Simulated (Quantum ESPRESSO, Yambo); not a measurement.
# FeS2 (Marcasite): G0W0 in Yambo against the bands, part 2 of 2

Aim: move the bands of a G0W0 run on FeS2 (Marcasite) over a wide range.

Yambo 5.3.0; PBE and many-body steps on it, plane waves. Known limits of the many-body steps: not at the basis limit; no spin polarisation; d states lean on the start; coarse k mesh.

So far. Step 4 (114 bands): Against the run before, the gap moves by −0.188 eV.

## 5. 186 bands

Level of this step: G0W0 on PBE, plane waves, norm-conserving pseudopotentials (Yambo).

File gw4.in:

```
HF_and_locXC
gw0
dyson
ppa
em1d
rim_cut
RandQpts= 1000000
RandGvec= 1 RL
EXXRLvcs= 82 Ry
VXCRLvcs= 328 Ry
Chimod= "HARTREE"
% BndsRnXp
 1 | 186 |
%
NGsBlkXp= 9 Ry
% LongDrXp
 1 | 1 | 1 |
%
% GbndRnge
 1 | 186 |
%
DysSolver= "n"
ExtendOut
PPAPntXp= 27.21138 eV
% QPkrange
 8 | 8 | 27 | 30 |
 6 | 6 | 27 | 30 |
 1 | 1 | 27 | 30 |
%
```

Started as:

```
OMP_NUM_THREADS=2 mpirun -n 2 yambo -F gw4.in -J gw4 -C gw4 > gw4.log
```

Output:

```text
 Yambo, version 5.3.0

 [02] CORE Variables Setup
 =========================

  [... cell, symmetries and grids as in the set-up ...]

  [02.05] Energies & Occupations
  ==============================

  [X] === General ===
  [X] Electronic Temperature                        :  0.000000  0.000000 [eV K]
  [X] Bosonic    Temperature                        :  0.000000  0.000000 [eV K]
  [X] Finite Temperature mode                       : no
  [X] El. density                                   :  0.68588E+24 [cm-3]
[...]
QP @ state[ 2 ] b range                          :  27  30
   QP @ state[ 3 ] K range                          :   8   8
   QP @ state[ 3 ] b range                          :  27  30
   GF energies kind                                 : Perdew, Burke & Ernzerhof(X)+Perdew, Burke & Ernzerhof(C)
   GF WF`s kind                                     : Perdew, Burke & Ernzerhof(X)+Perdew, Burke & Ernzerhof(C)
   Xs energies kind                                 : Perdew, Burke & Ernzerhof(X)+Perdew, Burke & Ernzerhof(C)
   Xs WF`s kind                                     : Perdew, Burke & Ernzerhof(X)+Perdew, Burke & Ernzerhof(C)

 [11] Game Over & Game summary
```

This step gave:

```yaml
g0w0_gap_on_the_points_computed: 0.3357 eV
starting_gap_on_the_mesh: 0.8232 eV
k_of_the_valence_top: 0.25, 0, 0.25
k_of_the_conduction_bottom: 0, 0, 0
least_direct_g0w0_gap_on_the_computed_points: 0.6702 eV
```

Against the run before, the gap moves by −0.072 eV.

## 6. 271 bands

gw5.in, as its differences from gw4.in of step 5:

```diff
@@ -12,3 +12,3 @@
 % BndsRnXp
- 1 | 186 |
+ 1 | 271 |
 %
@@ -19,3 +19,3 @@
 % GbndRnge
- 1 | 186 |
+ 1 | 271 |
 %
```

Started as:

```
OMP_NUM_THREADS=2 mpirun -n 2 yambo -F gw5.in -J gw5 -C gw5 > gw5.log
```

Output:

```text
 Yambo, version 5.3.0

 [02] CORE Variables Setup
 =========================

  [... cell, symmetries and grids as in the set-up ...]

  [02.05] Energies & Occupations
  ==============================

  [X] === General ===
  [X] Electronic Temperature                        :  0.000000  0.000000 [eV K]
  [X] Bosonic    Temperature                        :  0.000000  0.000000 [eV K]
  [X] Finite Temperature mode                       : no
  [X] El. density                                   :  0.68588E+24 [cm-3]
[...]
QP @ state[ 2 ] b range                          :  27  30
   QP @ state[ 3 ] K range                          :   8   8
   QP @ state[ 3 ] b range                          :  27  30
   GF energies kind                                 : Perdew, Burke & Ernzerhof(X)+Perdew, Burke & Ernzerhof(C)
   GF WF`s kind                                     : Perdew, Burke & Ernzerhof(X)+Perdew, Burke & Ernzerhof(C)
   Xs energies kind                                 : Perdew, Burke & Ernzerhof(X)+Perdew, Burke & Ernzerhof(C)
   Xs WF`s kind                                     : Perdew, Burke & Ernzerhof(X)+Perdew, Burke & Ernzerhof(C)

 [11] Game Over & Game summary
```

This step gave:

```yaml
g0w0_gap_on_the_points_computed: 0.3263 eV
starting_gap_on_the_mesh: 0.8232 eV
k_of_the_valence_top: 0.25, 0, 0.25
k_of_the_conduction_bottom: 0, 0, 0
least_direct_g0w0_gap_on_the_computed_points: 0.6664 eV
```

Against the run before, the gap moves by −0.009 eV.

## 7. 368 bands

gw6.in, as its differences from gw5.in of step 6:

```diff
@@ -12,3 +12,3 @@
 % BndsRnXp
- 1 | 271 |
+ 1 | 368 |
 %
@@ -19,3 +19,3 @@
 % GbndRnge
- 1 | 271 |
+ 1 | 368 |
 %
```

Started as:

```
OMP_NUM_THREADS=2 mpirun -n 2 yambo -F gw6.in -J gw6 -C gw6 > gw6.log
```

Output:

```text
 Yambo, version 5.3.0

 [02] CORE Variables Setup
 =========================

  [... cell, symmetries and grids as in the set-up ...]

  [02.05] Energies & Occupations
  ==============================

  [X] === General ===
  [X] Electronic Temperature                        :  0.000000  0.000000 [eV K]
  [X] Bosonic    Temperature                        :  0.000000  0.000000 [eV K]
  [X] Finite Temperature mode                       : no
  [X] El. density                                   :  0.68588E+24 [cm-3]
[...]
QP @ state[ 2 ] b range                          :  27  30
   QP @ state[ 3 ] K range                          :   8   8
   QP @ state[ 3 ] b range                          :  27  30
   GF energies kind                                 : Perdew, Burke & Ernzerhof(X)+Perdew, Burke & Ernzerhof(C)
   GF WF`s kind                                     : Perdew, Burke & Ernzerhof(X)+Perdew, Burke & Ernzerhof(C)
   Xs energies kind                                 : Perdew, Burke & Ernzerhof(X)+Perdew, Burke & Ernzerhof(C)
   Xs WF`s kind                                     : Perdew, Burke & Ernzerhof(X)+Perdew, Burke & Ernzerhof(C)

 [11] Game Over & Game summary
```

Numbers from this step:

* G0W0 gap on the points computed: 0.3398 eV
* starting gap on the mesh: 0.8232 eV
* k of the valence top: 0.25, 0, 0.25
* k of the conduction bottom: 0, 0, 0
* least direct G0W0 gap on the computed points: 0.6818 eV

Against the run before, the gap moves by +0.013 eV.

## 8. The runs together

| run | mesh | bands | screening cutoff (eV) | DFT gap (eV) | gap on the mesh (eV) | direct (eV) |
| --- | --- | --- | --- | --- | --- | --- |
| 47 bands | 4×2×4 | 47 | 122.5 | 0.823 | 1.092 | 1.449 |
| 70 bands | 4×2×4 | 70 | 122.5 | 0.823 | 0.596 | 0.953 |
| 114 bands | 4×2×4 | 114 | 122.5 | 0.823 | 0.407 | 0.752 |
| 186 bands | 4×2×4 | 186 | 122.5 | 0.823 | 0.336 | 0.670 |
| 271 bands | 4×2×4 | 271 | 122.5 | 0.823 | 0.326 | 0.666 |
| 368 bands | 4×2×4 | 368 | 122.5 | 0.823 | 0.340 | 0.682 |

## 9. Results

```
47 bands     : 1.092 eV
70 bands     : 0.596 eV
114 bands    : 0.407 eV
186 bands    : 0.336 eV
271 bands    : 0.326 eV
368 bands    : 0.340 eV
known limits : not at the basis limit; no spin polarisation; d states lean on the start; coarse k mesh
```

The setting moved: bands. From 47 bands to 368 bands the gap moves by −0.75 eV. The last step still moves it by +0.013 eV. Bands and screening cutoff are coupled, so a series along one setting does not show full convergence. Bands and cutoff are finite, so the gap is not at the basis limit. The miss can reach some tenths of an eV and take either sign; the mesh is an error of its own. In the G0W0 runs levels were corrected at 3 k points alone, so a gap called «on the mesh» is the least over those, and an edge elsewhere would be missed. The 4×2×4 mesh is coarse for this cell, which bears on the long-range parts of exchange and screening. The runs have no spin polarisation. For a closed low-spin shell that is the natural state; where a d or f shell is open it is a constraint, and the gap is then not the crystal's own. With d states at the gap, one-shot GW leans hard on its start.

[Paths, hosts, dates, memory and timing lines, banners, echoed tables and standing remarks are left out of the program output.]

[Logs are printed without paths, hosts, clocks, repeated set-up lines and the standing remarks that a program may print on its own settings, such as how far it seeks lower states.]

[Runs of the session that timed out or met a known fault of the program may be left out.]

[Hosts, paths, dates, database ids (printed as entryN), source tags and the programs' standing remarks are cut or masked in the printed files.]

[This study's Quantum ESPRESSO runs used version 7.5.]
